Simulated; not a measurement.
## Which way do the moments of EuFe2P2 point?

Spin–orbit coupling ties the moments of EuFe2P2 to the lattice. Along which direction, and how strongly?

Method: LDA with U = 6 eV on Eu f; plane-wave spin-polarised DFT, collinear, default PAW files, self-consistent single point.

**1. Starting point**

The structure is tetragonal, space group I4/mmm (No. 139). The conventional cell has a = 3.776 Å, b = 3.776 Å, c = 10.802 Å, α = 90.00°, β = 90.00°, γ = 90.00°. Nearest to Eu lie 10 P at 3.13 to 3.77 Å and 8 Fe at 3.30 Å and 4 Eu at 3.78 Å. Nearest to Fe lie 4 P at 2.17 Å and 4 Fe at 2.67 Å and 4 Eu at 3.30 Å. P has 4 Fe at 2.17 Å and 5 Eu at 3.13 to 3.77 Å and 9 P at 3.26 to 3.78 Å nearest. Farther neighbours are not listed.

**2. The magnetic state**

The anisotropy is taken about the ferromagnetic state from the start «ferro +++», the lowest with moments of 3 typed orders that finished (1 did not); other orders were not tried. Wavevectors q are in fractions of the reciprocal vectors of the smallest cell of the crystal, not of the conventional one.

input.yaml

```yaml
crystal:
  lattice:
    - [-1.8879861626, 1.8879861626, 5.4011464988]
    - [1.8879861626, -1.8879861626, 5.4011464988]
    - [1.8879861626, 1.8879861626, -5.4011464988]
  atoms:
    - { symbol: Eu, position: [0.0, 0.0, 0.0], spin: 7.0 }
    - { symbol: Fe, position: [0.75, 0.25, 0.5], spin: 2.8 }
    - { symbol: Fe, position: [0.25, 0.75, 0.5], spin: 2.8 }
    - { symbol: P, position: [0.65069117, 0.65069117, 0.0] }
    - { symbol: P, position: [0.34930883, 0.34930883, 0.0] }
magnetization:
  spin_polarized: true
kpoints:
  mp_grid: { grid: [14, 14, 14] }
hamiltonian:
  xc: lda
  hubbard: { sites: [{ species: Eu, l: f, u_eff: 6.0 }] }
scf:
  occupations: { method: fermi_dirac, width: 0.15 }
  lower_state_search: "off"
checkpoint:
  write: ground.run
  compress: false
  write_wavefunctions: false
  write_every: 100000
```

On the command line:

```console
$ dft run input.yaml --threads 4 --pin off --max-ram 8192MiB --backend cpu --events-out ev --progress --plain --runs-dir out
```

Numbers of over 12 decimals in the logs are rounded to 6 here.

The program printed:

```text
basis.fft_grid_basis auto: the FFT boxes are laid along the combinations [[1, 0, 1], [0, 1, 1], [0, 0, 1]] of the cell's own vectors, 3.776, 3.776 and 6.025 Å long. The dense box has 27×27×45 points. Along the cell's own vectors, as sized, it would have 45×45×45, 2.78 times as many. Of the 16 symmetry operations that the crystal satisfies within crystal.symmetry.tolerance (time reversal apart; of a slab, those that k [...]
Eu: projections on atomic orbitals take those of the free atom [Kr 4d10] 4f7 5s2 5p6 5d0 6s2, of charge +0.00 (hamiltonian.pseudopotentials.projection_atoms); the dataset's partial waves leave at most 1.0e-3 of an orbital's norm unspanned inside its sphere
Fe: projections on atomic orbitals take those of the free atom [Ne] 3s2 3p6 3d6 4s2, of charge +0.00 (hamiltonian.pseudopotentials.projection_atoms); the dataset's partial waves leave at most 1.1e-6 of an orbital's norm unspanned inside its sphere
P: projections on atomic orbitals take those of the free atom [Ne] 3s2 3p3, of charge +0.00 (hamiltonian.pseudopotentials.projection_atoms); the dataset's partial waves leave at most 1.0e-7 of an orbital's norm unspanned inside its sphere
band count auto-derived: 44, from the close of a first SCF at 43 (N_el = 59.0; filled up to band 30; 43 by the electrons, moments and atoms)
Engine: dft, aarch64-unknown-linux-gnu
Pseudopotentials: kind: paw
Pseudopotential: Eu, paw, valence charge 17, recommended cutoff 420 eV (normal), Eu.paw
Pseudopotential: Fe, paw, valence charge 16, recommended cutoff 420 eV (normal), Fe.paw
Pseudopotential: P, paw, valence charge 5, recommended cutoff 420 eV (normal), P.paw
Functional definition: SPW92
  exchange = slater_x
  correlation = pw_c
Crystal: 5 atoms, lattice volume = 77.009 Å³
Basis set: ecut = 420 eV, 1487 PW (Γ), FFT grids on a1+a3, a2+a3, a3
Bands: 43, of which v1, the nominal top of the filled ones, is band 30 counted from 1 (29 counted from 0)
Symmetry: 16 space group operations
Space group: I4/mmm (ITA 139), of the structure as read, at distance tolerance 4.3e-5 Å
Magnetic group: BNS 139.531 (UNI 1191), of the structure as read, at distance tolerance 4.3e-5 Å
k-points: 244 of 2744
Non-local potential: Eu, projectors of the file, l = 0: 3, l = 1: 2, l = 2: 2, l = 3: 3
Non-local potential: Fe, projectors of the file, l = 0: 3, l = 1: 2, l = 2: 3, l = 3: 1
Non-local potential: P, projectors of the file, l = 0: 2, l = 1: 2, l = 2: 2
PAW form: soft (Blöchl's): semilocal exchange-correlation on the pseudo side does not see the compensation charge
PAW frozen core: Eu, regenerated for the run's functional, and the local potential with it (the file was generated under x = pbe(κ = 0.804, μ = 0.219515), c = pbe(β = 0.066725))
PAW frozen core: Fe, regenerated for the run's functional, and the local potential with it (the file was generated under x = pbe(κ = 0.804, μ = 0.219515), c = pbe(β = 0.066725))
PAW frozen core: P, regenerated for the run's functional, and the local potential with it (the file was generated under x = pbe(κ = 0.804, μ = 0.219515), c = pbe(β = 0.066725))
PAW one-centre angular grid: Eu, 590 points (default); XC on 64 Gauss nodes
PAW one-centre angular grid: Fe, 590 points (default); XC on 64 Gauss nodes
PAW one-centre angular grid: P, 110 points (default); XC on 64 Gauss nodes
Initial density: superposition of atomic densities (chi_scale 0.1, normalization cell)
Starting moments: Σ|m| = 12.6 μB on 3 of 5 sites
Initial wavefunctions: pseudopotential atomic-orbital guess
Functional: x = slater, c = lda
SCF iter   1: F=—  HF=-18860.363753 eV  |F-HF|=—  |Δ(HF+E_count)|=         —  Δρ=2.37e-1 (↑2.37e-1 ↓2.03e-1)  dr2=8.44e0  dr2_m=3.33e1  M=9.720 μB ∫|m|=10.069 μB  β_m=0.30  ethr=3.10e-3  ⟨swp⟩=6.5  Hψ=84263  notcnv=0  defer=10
[...]
E_vpaw       = -840.196261  (= ΣTr[D̂ρ^β])
  E_aug_tail   = 0.001771  (compensation charges beyond the density's cutoff)
  E_ewald      = -6163.556862
  E_core_change = 2.172663  (= ΣΔE_core)
  E_smearing   = -0.209882  (= −TS)
  E_closure    = 0.000000  (closes the sum)
  Σ components = -18862.489636   (vs F -18862.489636, Δ=0.00e0)
--- Band table (eV; the first three rows and the last of 488) ---
  k-point 0 ↑: bands = [... 26 lower, 12.6588, 12.6588, 13.4962, 13.7375, 13.8955, 14.1263, 14.1263, 14.5042, ... 9 higher]
  k-point 1 ↑: bands = [... 26 lower, 12.6368, 12.6412, 13.5606, 13.6447, 13.8366, 14.0347, 14.0676, 14.5252, ... 9 higher]
  k-point 2 ↑: bands = [... 26 lower, 12.5974, 12.6339, 13.4879, 13.6810, 13.6838, 13.8037, 13.8834, 14.5760, ... 9 higher]
  k-point 243 ↓: bands = [... 26 lower, 14.8934, 15.3335, 16.1665, 17.5256, 17.5256, 18.5857, 19.6878, 19.9294, ... 9 higher]
Bands: 44, of which v1, the nominal top of the filled ones, is band 30 counted from 1 (29 counted from 0)
Initial density: handed on by an earlier stage of this run
Starting moments: Σ|m| = 12.6 μB on 3 of 5 sites; this step starts from the density that it was given
iter 1 solved again at ethr=6.96e-7 eV; its pass at ethr=3.10e-3 eV (dr2=4.11e-4 eV) is discarded
SCF iter   1: F=—  HF=-18862.489636 eV  |F-HF|=—  |Δ(HF+E_count)|=         —  Δρ=6.31e-6 (↑3.81e-6 ↓6.31e-6)  dr2=4.16e-8  dr2_m=6.22e-9  M=6.978 μB ∫|m|=7.211 μB  β_m=0.30  ethr=6.96e-7  ⟨swp⟩=3.5  Hψ=152623  notcnv=0
eigensolver tolerance schedule: the retry pair's looser diagonalisation over-reported the residual by 9878.61 of it (diagonalisation noise at an unbounded share of the residual, at the tolerance the schedule requests for it); recorded, not acted on — ethr = c·dr2/N_el stays at c = 1.0e-1
preconditioner: auto → Kerker (q_TF=auto, 2.610 Å⁻¹)  [metal: Δε(μ)=0.006 eV  Ē_g=10.648 eV  σ=0.150 eV  W_gap=0.01  n_scr=24 (ndim 8)  ℏωp=27.1 eV  f_vac=0.000  D(μ)=2.67/eV (n_scr^D=24)]
spin=Collinear: Kerker preconditioning applied to the charge; magnetization (m = ρ↑ − ρ↓) channel mixes plain (no charge-response kernel on spin).
SCF iter   2: F=—  HF=-18862.489636 eV  |F-HF|=—  |Δ(HF+E_count)|=   5.19e-7  Δρ=4.51e-6 (↑2.56e-6 ↓4.51e-6)  dr2=2.54e-8  dr2_m=4.03e-9  M=6.978 μB ∫|m|=7.211 μB  β_m=0.44  ethr=7.05e-11  ⟨swp⟩=8.3  Hψ=95053  notcnv=0
SCF iter   3: F=-18862.489636 eV  HF=-18862.489636 eV  |F-HF|=8.05e-9  |Δ(HF+E_count)|=   2.03e-9  Δρ=3.18e-6 (↑3.18e-6 ↓2.74e-6)  dr2=1.61e-8  dr2_m=2.34e-9  M=6.978 μB ∫|m|=7.211 μB  ethr=4.30e-11  ⟨swp⟩=1.4  Hψ=50389  notcnv=0
SCF 2 converged in 3 iterations: F = -18862.489636 eV  dr2 = 1.61e-8
SCF converged after 22 iterations (19 of them on 43 bands)
Magnetization: 6.9778 μB (32.9889 up, 26.0111 down)
Absolute magnetization: 7.2115 μB (∫|ρ↑−ρ↓|, with the PAW one-centre terms)
Spin contamination: 0.2234 ħ² per cell (⟨S²⟩ above its minimum at these occupations)
Per-site moments (μB) at R_I (Å): [(6.870005, 1.289928), (-0.035259, 0.895734), (-0.035259, 0.895734), (-0.016028, 0.895734), (-0.016028, 0.895734)]
Free energy (F): -18862.489636 eV
Harris-Foulkes:  -18862.489636 eV  (|F-HF|=8.05e-9)
Internal energy: -18862.279754 eV  (E = F + TS)
E sigma→0 (E₀):  -18862.384695 eV
Entropy (-TS):   -0.209882 eV (-41.976 meV/atom)
Fermi energy:    14.359582 eV
--- Per-component energies (eV) ---
  E_band       = -436.299894
  E_kinetic    = 1220.759644
  E_local      = -7833.745457  (includes V_loc(G=0)·N_el)
  E_nonlocal   = 989.076794
  E_hartree    = 3343.425404
  E_xc         = -540.935306
  E_vxc        = -638.717590  (∫ρ·V_xc dr)
  E_hubbard    = 0.259866  (on-site DFT+U / exact-exchange correction)
  E_vhub       = -20.324984  (the Hubbard potential's part of the band-sum identity)
  E_paw        = -9879.738271  (= ΣΔE_a)
  E_vpaw       = -840.193593  (= ΣTr[D̂ρ^β])
  E_aug_tail   = 0.001771  (compensation charges beyond the density's cutoff)
  E_ewald      = -6163.556862
  E_core_change = 2.172663  (= ΣΔE_core)
  E_smearing   = -0.209882  (= −TS)
  E_closure    = -0.000000  (closes the sum)
  Σ components = -18862.489636   (vs F -18862.489636, Δ=0.00e0)
--- Band table (eV; the first three rows and the last of 488) ---
  k-point 0 ↑: bands = [... 26 lower, 12.6590, 12.6590, 13.4963, 13.7375, 13.8954, 14.1263, 14.1263, 14.5042, ... 10 higher]
  k-point 1 ↑: bands = [... 26 lower, 12.6370, 12.6414, 13.5606, 13.6447, 13.8366, 14.0347, 14.0676, 14.5252, ... 10 higher]
  k-point 2 ↑: bands = [... 26 lower, 12.5976, 12.6342, 13.4879, 13.6810, 13.6838, 13.8037, 13.8834, 14.5760, ... 10 higher]
  k-point 243 ↓: bands = [... 26 lower, 14.8934, 15.3335, 16.1665, 17.5256, 17.5256, 18.5857, 19.6878, 19.9294, ... 10 higher]
Occupation matrices written to <dir>
```

It took 59 s on 4 threads of Arm Neoverse V2, shared host; peak memory 1.5 GiB; 3.5 min of CPU time.

In the SCF lines HF is the Harris–Foulkes energy and dr2 the Hartree energy of the density residual, in eV; the loop may stop once dr2 is under the threshold and the program's other checks hold. Hψ counts applications of the Hamiltonian.

Site moment by atom:

| atom | site moment (μB) |
| --- | --- |
| Eu1 | 6.87 |
| Fe2 | -0.04 |
| Fe3 | -0.04 |
| P4 | -0.02 |
| P5 | -0.02 |

**3. Anisotropy on a 16×16×16 mesh**

Without spin–orbit coupling the computed energy does not depend on the moments' direction. This run adds it in second variation and turns the moments along several directions.

input.yaml, the sections that differ from step 2:

```yaml
crystal:
  lattice:
    - [-1.8879861626, 1.8879861626, 5.4011464988]
    - [1.8879861626, -1.8879861626, 5.4011464988]
    - [1.8879861626, 1.8879861626, -5.4011464988]
  atoms:
    - { symbol: Eu, position: [0.0, 0.0, 0.0], spin: 6.9 }
    - { symbol: Fe, position: [0.75, 0.25, 0.5] }
    - { symbol: Fe, position: [0.25, 0.75, 0.5] }
    - { symbol: P, position: [0.65069117, 0.65069117, 0.0] }
    - { symbol: P, position: [0.34930883, 0.34930883, 0.0] }
output:
  eigenstates:
    nscf_kmesh: { grid: [16, 16, 16] }
    top_band: c90
    magnetocrystalline_anisotropy: {}
checkpoint:
  read: ground.run
# magnetization, kpoints, hamiltonian, scf: as in step 2
```

The program printed:

```text
Warning: checkpoint.read: spin seed differs: saved …, current …; the loaded state replaces the seed-built initial guess (but the starting_ns of a DFT+U solve that opens without the state's occupation matrices), so the run may converge into the producing seed's basin, or, where the symmetry group that follows from this deck's starting moments and starting_ns does not hold the saved magnetisation, lose that magnetisation at its first build. Where atoms have moved since the state was saved, this difference can also decide whether moments are moved with them. A self-consistent run of this deck without the state starts from its starting moments and, under a DFT+U term, its starting_ns
[...]
band count auto-derived: 41 (N_el = 59.0; filled up to band 30; 40 by the electrons, moments and atoms)
[...]
Crystal: 5 atoms, lattice volume = 77.009 Å³
Basis set: ecut = 420 eV, 1487 PW (Γ), FFT grids on a1+a3, a2+a3, a3
Bands: 41, of which v1, the nominal top of the filled ones, is band 30 counted from 1 (29 counted from 0)
Symmetry: 16 space group operations
[...]
k-points: 244 of 2744
[...]
Stability of the state it starts from, as read at its close in the collinear treatment: not read negative (Ritz values of 1 − χ₀K, real part plus size of imaginary part, from 0.46 to 0.47, by the mixing steps of its first SCF, on fewer bands, under the symmetry group of the SCF that read it); its run was given moments
[...]
SCF iter   3: F=-18862.489636 eV  HF=-18862.489636 eV  |F-HF|=2.95e-9  |Δ(HF+E_count)|=  2.11e-10  Δρ=1.97e-6 (↑1.97e-6 ↓1.53e-6)  dr2=6.59e-9  dr2_m=8.80e-10  M=6.978 μB ∫|m|=7.211 μB  ethr=2.56e-11  ⟨swp⟩=1.4  Hψ=48166  notcnv=0
SCF 1 converged in 3 iterations: F = -18862.489636 eV  dr2 = 6.59e-9
[...]
NSCF: frozen V_eff on 349 k-points
Magnetocrystalline anisotropy: 0 of 349 k-points coupled
Magnetocrystalline anisotropy: 64 of 349 k-points coupled
[...]
Magnetocrystalline anisotropy: 349 of 349 k-points coupled
WARN: output.eigenstates.magnetocrystalline_anisotropy: its error can be most of it. The directions' energies differ by 2.12e-4 eV, and taking the induced magnetisation to first order in the spin–orbit coupling leaves an estimated error of 2.77e-4 eV. Compare self-consistent runs with magnetization.spin_orbit
SCF converged after 3 iterations
Magnetization: 6.9778 μB (32.9889 up, 26.0111 down)
Absolute magnetization: 7.2115 μB (∫|ρ↑−ρ↓|, with the PAW one-centre terms)
[...]
Per-site moments (μB) at R_I (Å): [(6.870003, 1.289928), (-0.035258, 0.895734), (-0.035258, 0.895734), (-0.016028, 0.895734), (-0.016028, 0.895734)]
Free energy (F): -18862.489636 eV
[...]
Internal energy: -18862.279753 eV  (E = F + TS)
E sigma→0 (E₀):  -18862.384695 eV
Entropy (-TS):   -0.209883 eV (-41.977 meV/atom)
Fermi energy:    14.359591 eV
[...]
--- Band table (eV; the first three rows and the last of 488) ---
  k-point 0 ↑: bands = [... 26 lower, 12.6590, 12.6590, 13.4963, 13.7375, 13.8954, 14.1263, 14.1263, 14.5042, ... 7 higher]
  k-point 1 ↑: bands = [... 26 lower, 12.6370, 12.6414, 13.5607, 13.6447, 13.8366, 14.0347, 14.0676, 14.5252, ... 7 higher]
  k-point 2 ↑: bands = [... 26 lower, 12.5976, 12.6342, 13.4879, 13.6811, 13.6838, 13.8037, 13.8835, 14.5760, ... 7 higher]
  k-point 243 ↓: bands = [... 26 lower, 14.8934, 15.3335, 16.1665, 17.5256, 17.5256, 18.5857, 19.6878, 19.9294, ... 7 higher]
Occupation matrices written to <dir>
```

It took 2.2 min on 4 threads; peak memory 3.5 GiB.

This step gave:

```
free energy                     : -18862.4896 eV
magnetization                   : 6.978 μB
symmetry operations             : 16
final state                     : ferromagnetic
electrons in the Hubbard shells : 6.948 electrons
kernel scale                    : 1.005
Goldstone residual              : 0.006808
uniaxial constants K1, K2       : 0.1542, 0.04983 meV
K1, K2 by tetrahedra            : 0.1815, 0.04821 meV
```

(Continued in part 2 of 2.)

[Logs and program files are shortened in this print: banners, set-up blocks, solver, clock and traceback lines can be left out without a mark of their own.]

[Logs are printed without paths, hosts, clocks, repeated set-up lines and the standing remarks that a program may print on its own settings, such as how far it seeks lower states.]

[Hosts, paths, dates, database ids (printed as entryN), source tags and the programs' standing remarks are cut or masked in the printed files.]

[Where a cell is said to come from a database of computed structures, the database is the Materials Project.]
